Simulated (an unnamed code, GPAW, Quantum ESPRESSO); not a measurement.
# Bands by layer and vacuum level of monolayer T-VS2, part 8 of 8

Aim: the bands that angle-resolved photoemission would see on monolayer T-VS2, and the vacuum level.

unnamed code, Quantum ESPRESSO 7.5 and GPAW 26.7.0; DFT, PBEsol, plane-wave PAW, default files, scalar-relativistic (the session's first sound run).

So far. Step 3 (Bands by layer): The largest force component on a free atom is 0.047 eV/Å, a little over the usual target of 0.03 eV/Å. At the Fermi level the DOS is 1.95 states/eV a cell, and on the broadened curves V 3d holds 75 % of the total there. Step 4 (With spin–orbit coupling): Of the bands kept, 4 cross the Fermi level on this path (spinor bands, one electron each).

### 10. GPAW: spin–orbit coupling

This step: DFT, PBEsol, PAW datasets of GPAW, plane waves, with spin-orbit coupling added non-self-consistently (GPAW 26.7.0).

Here spin–orbit coupling is added as a last step on the scalar-relativistic states, the cheap alternative to a self-consistent run.

File run.py:

```python
import json
import numpy as np
from ase import Atoms
from ase.parallel import paropen
from gpaw import GPAW, PW, FermiDirac, Mixer, MixerDif, setup_paths
from gpaw.spinorbit import soc_eigenstates

setup_paths.insert(0, '.')
atoms = Atoms(['S', 'V', 'S'],
              cell=[[3.26855, 0.0, 0.0], [-1.634275, 2.830647, 0.0], [0.0, 0.0, 17.846142]],
              scaled_positions=[[0.333333, 0.666667, 0.579028], [0.666667, 0.333333, 0.5], [-0.0, -0.0, 0.420972]],
              pbc=(True, True, True),
              magmoms=[0.0, 2.0, 0.0])
params = dict(mode=PW(420),
              xc='PBEsol',
              kpts={'size': (12, 12, 1), 'gamma': True},
              occupations=FermiDirac(0.05),
              nbands=-8,
              maxiter=200,
              txt='gs.txt',
              mixer=MixerDif(0.05, 8, 80))
atoms.calc = calc = GPAW(**params)
atoms.get_potential_energy()
ef = calc.get_fermi_level()
nk, ns = len(calc.get_ibz_k_points()), calc.get_number_of_spins()
out = dict(free=atoms.get_potential_energy(force_consistent=True), ef=ef, nel=calc.get_number_of_electrons(), cell=atoms.cell[:], frac=atoms.get_scaled_positions(wrap=False),
           eig=[[calc.get_eigenvalues(k, s) for k in range(nk)] for s in range(ns)], forces=atoms.get_forces(apply_constraint=False), moments=atoms.get_magnetic_moments())
out['v'] = calc.get_electrostatic_potential().mean(axis=(0, 1))
kpts = [[0.333333, 0.333333, 0.0], [0.316667, 0.316667, 0.0], [0.3, 0.3, 0.0], [0.283333, 0.283333, 0.0], ..., [0.333333, 0.333333, 0.0]]  # list cut here
bands = calc.fixed_density(kpts=kpts, symmetry='off', txt='bands.txt', convergence={'bands': -2})
soc = soc_eigenstates(bands)
out['band_e'], out['band_s'] = [soc.eigenvalues()], soc.spin_projections()
scf_soc = soc_eigenstates(calc)
out['ef_soc'], out['eig_soc'] = scf_soc.fermi_level, [scf_soc.eigenvalues()]
with paropen('out.json', 'w') as f:
    json.dump(out, f, default=lambda a: a.tolist())
```

Run with:

```sh
> gpaw-setup -f PBEsol S > setup.log
> gpaw-setup -f PBEsol V > setup.log
> OMP_NUM_THREADS=1 mpirun -n 4 gpaw python run.py > run.log
```

Numbers of over 12 decimals in the logs are rounded to 6 here.

The log of the run:

```text
__  _  _
 | _ |_)|_||  |
 |__||  | ||/\| - 26.7.0

units:  Angstrom and eV
cores:  4
OpenMP: True

Versions:

Paths:

Git-hashes:

OMP_NUM_THREADS: 1

Environment variables:
  GPAW_CPUPY:          False
  GPAW_DEBUG:          False
  GPAW_MPI_BACKEND:    cgpaw
  GPAW_MPI_OPTIONS:    None
  GPAW_NO_C_EXTENSION: False
  GPAW_NO_GPU_MPI:     False
  GPAW_TRACE:          False
  GPAW_USE_GPUS:       False

Input parameters:
  mode=PW(ecut=420.0),
  kpts=MonkhorstPack(size=(12, 12, 1), gamma=True),
  maxiter=200,
  mixer=Pulay(name='pulay', nmaxold=8, beta=0.05, weight=80, sigma=0.015, g_ss=None),
  nbands=-8,
  occupations=Occupations(name='fermi-dirac', width=0.05, fixmagmom=False),
  xc=XC(name='PBEsol')

Diagonalizing LCAO Hamiltonian
Converting LCAO to pw mode

         S

            V

       S

Atoms  # Å, Bohr magnetons
|   | symbol |         x |        y |         z |    initial magnetic moments |
|---|--------|-----------|----------|-----------|-----------------------------|
| 0 |      S | -0.000002 | 1.887099 | 10.333416 | ( 0.0000,  0.0000,  0.0000) |
| 1 |      V |  1.634277 | 0.943548 |  8.923071 | ( 0.0000,  0.0000,  2.0000) |
| 2 |      S |  0.000000 | 0.000000 |  7.512726 | ( 0.0000,  0.0000,  0.0000) |

Unit cell  # Å
| periodic |         x |        y |         z |   lengths |     angles |
|----------|-----------|----------|-----------|-----------|------------|
|      yes |  3.268550 | 0.000000 |  0.000000 |  3.268550 |  90.000000 |
|      yes | -1.634275 | 2.830647 |  0.000000 |  3.268550 |  90.000000 |
|      yes |  0.000000 | 0.000000 | 17.846142 | 17.846142 | 120.000003 |

Number of symmetries: 1
Symmetry operations  # r_c * U_cc + t_c -> r_c
|   | kind |            matrix            |
|---|------|------------------------------|
| 0 |  E   |  1, 0, 0,  0, 1, 0,  0, 0, 1 |

BZ-sampling:
  Number of BZ points: 144
  Number of IBZ points: 74

  Monkhorst-Pack size: [12, 12, 1]
  Monkhorst-Pack shift: [0.041667, 0.041667, 0.0]

K-points  # in reciprocal-cell coordinates
|     |                                coordinates |     weight |
|-----|--------------------------------------------|------------|
|   0 | ( -0.00000000,  -0.00000000,   0.00000000) | 0.00694444 |
|   1 | ( -0.00000000,   0.08333333,   0.00000000) | 0.01388889 |
|   2 | ( -0.00000000,   0.16666667,   0.00000000) | 0.01388889 |
|   3 | ( -0.00000000,   0.25000000,   0.00000000) | 0.01388889 |
|   4 | ( -0.00000000,   0.33333333,   0.00000000) | 0.01388889 |
|   5 | ( -0.00000000,   0.41666667,   0.00000000) | 0.01388889 |
|   6 | ( -0.00000000,   0.50000000,   0.00000000) | 0.00694444 |
|   7 | (  0.08333333,  -0.41666667,   0.00000000) | 0.01388889 |
|   8 | (  0.08333333,  -0.33333333,   0.00000000) | 0.01388889 |
|   9 | (  0.08333333,  -0.25000000,   0.00000000) | 0.01388889 |
| ... |                                            |            |
|  73 | (  0.50000000,   0.50000000,   0.00000000) | 0.00694444 |

Plane wave coefficients: 3299
Cutoff: 420.0 eV

Spin-components: 2 (collinear spins)
Bands:           21
Projectors:      16
Spin-degeneracy: 1
Datatype:        complex128

  Storage: CPU
  Wave functions: 164_052_672 bytes (41_013_168 per core)
  Projectors: 89_838_368 bytes (22_459_592 per core)

Parallelization:
  kpt:    4
  domain: 1
  band:   1

Density:
  Valence electrons: 25.0
  Components: 2
  Grid points: [16 16 90]
  Charge: 0.0  # |e|

Potential:
  Grid points: [16 16 90]

species:
  S:
    name:    Sulfur
    Z:       16.0
    valence: 6
    core:    10
    charge:  0.0  # [|e|]
    compensation charges:
      type: gauss
      rc: 0.24  # [Å]
      lmax: 2
    cutoffs:
      filter: 1.77  # [Å]
      core: 1.66  # [Å]
    projectors
    | kind |    occ | energy [eV] | rcut [Å] |
    |------|--------|-------------|----------|
    |   3s |  2.000 |     -17.192 |    0.974 |
    |   3p |  4.000 |      -6.978 |    0.979 |
    |    s |        |      10.020 |    0.974 |
    |    p |        |      20.234 |    0.979 |
    |    d |        |       0.000 |    0.900 |

    Using partial waves for S as LCAO basis

  V:
    name:    Vanadium
    Z:       23.0
    valence: 13
    core:    10
    charge:  0.0  # [|e|]
    compensation charges:
      type: gauss
      rc: 0.37  # [Å]
      lmax: 2
    cutoffs:
      filter: 2.14  # [Å]
      core: 0.96  # [Å]
    projectors
    | kind |    occ | energy [eV] | rcut [Å] |
    |------|--------|-------------|----------|
    |   3s |  2.000 |     -70.022 |    1.254 |
    |   4s |  2.000 |      -4.715 |    1.254 |
    |   3p |  6.000 |     -43.949 |    1.281 |
    |   4p |  0.000 |      -1.426 |    1.281 |
    |   3d |  3.000 |      -5.183 |    1.169 |
    |    d |        |      22.028 |    1.169 |

    Using partial waves for V as LCAO basis

Reference energy: -47473.137201  # eV

eigensolver:
  PPCG
  Converge bands: occupied
  niter=2

density mixing:
  Pulay-Mixer
  Linear mixing parameters: 0.05
  Old densities: 8
  Fourier metric: weight=80, sigma=0.015

occupation numbers:
  Fermi-Dirac:
    width: 0.0500  # eV

poisson solver:
  ecut: 3360.0  # eV

xc functional:
  name: PBEsol with 2 nearest neighbor stencil

convergence criteria:
- Maximum [total energy] change in last 3 cyles: 0.0005 eV / valence electron
- Maximum integral of absolute [dens]ity change: 0.0001 electrons / valence electron
- Maximum integral of absolute [eigenst]ate change: 4e-08 eV^2 / valence electron
maximum number of iterations: 200

SCF iterations
|iter     |      energy | eigst |  dens |  magmom |
|---------|-------------|-------|-------|---------|
|iter:   1|  -20.712349 | +0.37 |       |  +2.0016|
|iter:   2|  -20.638402 | -0.94 | -0.95 |  +1.9505|
|iter:   3|  -20.439952 | -1.80 | -1.00 |  +1.7946|
|iter:   4|  -20.389072 | -1.81 | -1.13 |  +1.6530|
|iter:   5|  -20.403705 | -1.93 | -1.22 |  +1.4011|
|iter:   6|  -20.425035 | -2.49 | -1.40 |  +1.0963|
|iter:   7|  -20.436623 | -3.27 | -1.79 |  +0.9438|
|iter:   8|  -20.442228 | -3.45 | -1.96 |  +0.8446|
|iter:   9|  -20.442665c| -4.39 | -2.13 |  +0.8353|
|iter:  10|  -20.447681c| -3.45 | -2.17 |  +0.7308|
|iter:  11|  -20.447990c| -4.28 | -2.41 |  +0.7038|
|iter:  12|  -20.447863c| -3.94 | -2.57 |  +0.6480|
|iter:  13|  -20.448119c| -4.70 | -2.72 |  +0.6603|
|iter:  14|  -20.448110c| -5.66 | -3.10 |  +0.6577|
|iter:  15|  -20.448027c| -5.64 | -3.18 |  +0.6506|
|iter:  16|  -20.447960c| -5.79 | -3.24 |  +0.6449|
|iter:  17|  -20.447889c| -5.39 | -3.30 |  +0.6369|
|iter:  18|  -20.447844c| -6.22 | -3.58 |  +0.6338|
|iter:  19|  -20.447814c| -6.65 | -3.63 |  +0.6312|
|iter:  20|  -20.447778c| -6.42 | -3.70 |  +0.6269|
|iter:  21|  -20.447767c| -7.33 | -4.03c|  +0.6261|
|iter:  22|  -20.447734c| -6.82 | -4.08c|  +0.6238|
|iter:  23|  -20.447729c| -7.63c| -4.22c|  +0.6232|

Converged in 23 steps
Energy contributions relative to reference atoms: (reference = -47473.137201)

Energy contributions:
  Kinetic:           5.907704
  Coulomb:          -8.968217
  Zero:              0.208903
  External:          0.000000
  Xc:              -17.588253
  Entropy:          -0.015732
  Spinorbit:         0.000000
  ----------------------------
  Free energy:     -20.455595
  Extrapolated:    -20.447729

dipole moment: (-4.930136, -9.263593, 0.000003)  # |e|*Ang

Total magnetic moment: (0.000000, 0.000000, 0.623169)

Local magnetic moments
|        x |        y |         z |
|----------|----------|-----------|
| 0.000000 | 0.000000 | -0.025911 |  # S    0
| 0.000000 | 0.000000 |  0.601571 |  # V    1
| 0.000000 | 0.000000 | -0.025911 |  # S    2

Fermi level: -1.772
Eigenvalues  # (at kpt = [-0.000, -0.000, 0.000])
| band index |      eig [eV] | occ [0-1] |      eig [eV] | occ [0-1] |
|------------|---------------|-----------|---------------|-----------|
|          0 |       -66.714 |     1.000 |       -66.092 |     1.000 |
|        ... |               |           |               |           |
|          3 |       -40.592 |     1.000 |       -39.931 |     1.000 |
|          4 |       -16.002 |     1.000 |       -15.998 |     1.000 |
|          5 |       -14.648 |     1.000 |       -14.667 |     1.000 |
|          6 |        -7.040 |     1.000 |        -6.919 |     1.000 |
|          7 |        -4.910 |     1.000 |        -4.733 |     1.000 |
|          8 |        -4.910 |     1.000 |        -4.733 |     1.000 |
|          9 |        -3.547 |     1.000 |        -3.542 |     1.000 |
|         10 |        -2.317 |     1.000 |        -1.697 |     0.183 |
|         11 |        -2.316 |     1.000 |        -1.696 |     0.181 |
|         12 |        -1.670 |     0.116 |        -1.611 |     0.039 |
|         13 |        -1.567 |     0.017 |        -1.611 |     0.039 |
|         14 |        -1.567 |     0.017 |        -1.100 |     0.000 |
|         15 |         1.502 |     0.000 |         1.662 |     0.000 |
|         16 |         1.502 |     0.000 |         1.662 |     0.000 |
|         17 |         3.324 |     0.000 |         3.358 |     0.000 |
|         18 |         3.629 |     0.000 |         3.646 |     0.000 |
|        ... |               |           |               |           |
|         20 |         4.716 |     0.000 |         4.816 |     0.000 |

No gap
No difference between direct/indirect transitions

Forces  # eV/Ang
|        x |        y |        z |
|----------|----------|----------|
|  0.00001 | -0.00012 |  0.14273 |  # S    0
| -0.00001 |  0.00000 |  0.00001 |  # V    1
| -0.00000 |  0.00012 | -0.14271 |  # S    2

  Init:    1.020  # ╸
  Forces:  0.195  #

Max RSS: 315.238  # MiB
```

Hardware: 4 MPI ranks of Arm Neoverse V2, shared host.

Electronic bands along the path, in eV, zero at the Fermi level; # counts the bands kept:

| point | #8 | #9 | #10 | #11 | #12 | #13 | #14 | #15 |
| --- | --- | --- | --- | --- | --- | --- | --- | --- |
| K | -2.82 | -2.72 | -2.71 | 0.26 | 0.65 | 0.69 | 0.89 | 1.21 |
| halfway | -2.31 | -1.35 | -1.31 | -0.20 | 0.40 | 0.60 | 0.94 | 0.98 |
| Γ | -0.54 | 0.06 | 0.08 | 0.12 | 0.12 | 0.17 | 0.20 | 0.24 |
| halfway | -1.36 | -1.32 | -1.30 | -0.55 | -0.01 | 0.76 | 0.87 | 1.20 |
| M | -2.25 | -1.48 | -1.47 | -0.84 | -0.34 | 0.41 | 0.92 | 1.04 |
| halfway | -2.64 | -2.40 | -2.35 | -0.07 | 0.42 | 0.55 | 0.80 | 1.14 |
| K | -2.82 | -2.72 | -2.71 | 0.26 | 0.65 | 0.69 | 0.89 | 1.21 |

From the Fermi level. Planar mean, electrostatic potential against z:

z (Å), planar mean, electrostatic potential (eV) and a bar from the least value:
```
        0        5.6 ##############################
        1        5.6 ##############################
        2        5.6 ##############################
        3        5.6 ##############################
        4        5.6 ##############################
        5        5.6 ##############################
        6        5.2 #############################
        7       -3.5 ################
        8       -7.5 ##########
        9      -13.7 
       10      -10.9 ####
       11       -0.2 #####################
       12        5.4 ##############################
       13        5.6 ##############################
       14        5.6 ##############################
       15        5.6 ##############################
       16        5.6 ##############################
       17        5.6 ##############################
```

Of the bands kept, 4 cross the Fermi level on this path (spinor bands, one electron each).

### 11. The programs side by side

Same cell, functional and SCF mesh; potentials, basis and cutoffs are each program's own. Levels count from each run's own zero.

| quantity | unnamed code | QE | GPAW |
| --- | --- | --- | --- |
| work function, upper face (eV) | 5.62 | 5.62 | 5.62 |
| level at K (eV) | 0.28 | 0.27 | 0.26 |
| level at K (eV) | 0.69 | 0.69 | 0.67 |
| level at K (eV) | 0.88 | 0.88 | 0.89 |
| level at K (eV) | 1.22 | 1.23 | 1.23 |
| level at Γ (eV) | 0.06 | 0.07 | 0.07 |
| level at Γ (eV) | 0.12 | 0.11 | 0.10 |
| level at Γ (eV) | 0.16 | 0.16 | 0.16 |
| level at Γ (eV) | 0.20 | 0.20 | 0.20 |
| level at M (eV) | -0.83 | -0.84 | -0.84 |
| level at M (eV) | -0.36 | -0.36 | -0.34 |
| level at M (eV) | 0.44 | 0.43 | 0.41 |
| level at M (eV) | 0.95 | 0.94 | 0.92 |

### 12. Summary of results

```json
{
 "work function": "5.62 eV"
}
```

**Reading.** The Fermi level of monolayer T-VS2 lies 5.62 eV below the vacuum. At 21.2 eV the valence spectrum has its highest listed peaks within 10.8 eV at 0.2 eV (V 3d), 1.5 eV (S 3p), 2.0 eV (S 3p), 3.1 eV (V 3d) and 4.7 eV (S 3p). At 1486.7 eV the valence spectrum has its highest listed peaks within 13 eV at 2.0 eV (S 3p), 3.1 eV (S 3p), 4.7 eV (S 3p) and 12.3 eV (S 3s). The shell named is the one with most of the intensity, cross sections included, not always the one with most states there. In the main run, from 1486.7 eV towards hard X-rays the S 3s share grows by 30 points, as its cross section falls more slowly with photon energy than those of the shells it gains on. With spin-orbit coupling on, the work function stays within 0.02 eV. The plane-wave programs agree on the work function, upper face to 0.01 eV. Over the 12 levels in this table, those of QE differ from the unnamed code's by 0.007 eV on average and 0.012 eV at most, matching each to the nearest level within 0.3 eV. Over the 12 levels in this table, those of GPAW differ from the unnamed code's by 0.016 eV on average and 0.027 eV at most, matching each to the nearest level within 0.3 eV. The state is magnetic, reached from one typed start; no other magnetic start was tried. The structure comes from a computed Materials Project entry, not from a measurement. The in-plane lattice is the parent's, not this functional's own. Small or evenly spaced maxima in the DOS and spectra can be ripples of the k-mesh.

[Logs are printed without paths, hosts, clocks, repeated set-up lines and the standing remarks that a program may print on its own settings, such as how far it seeks lower states.]

[Hosts, paths, dates, database ids (printed as entryN), source tags and the programs' standing remarks are cut or masked in the printed files.]

[Maps of the electrostatic potential energy from the unnamed code leave out the sawtooth potential of an applied field or a dipole correction, so their vacuum need not be flat; work functions include it.]
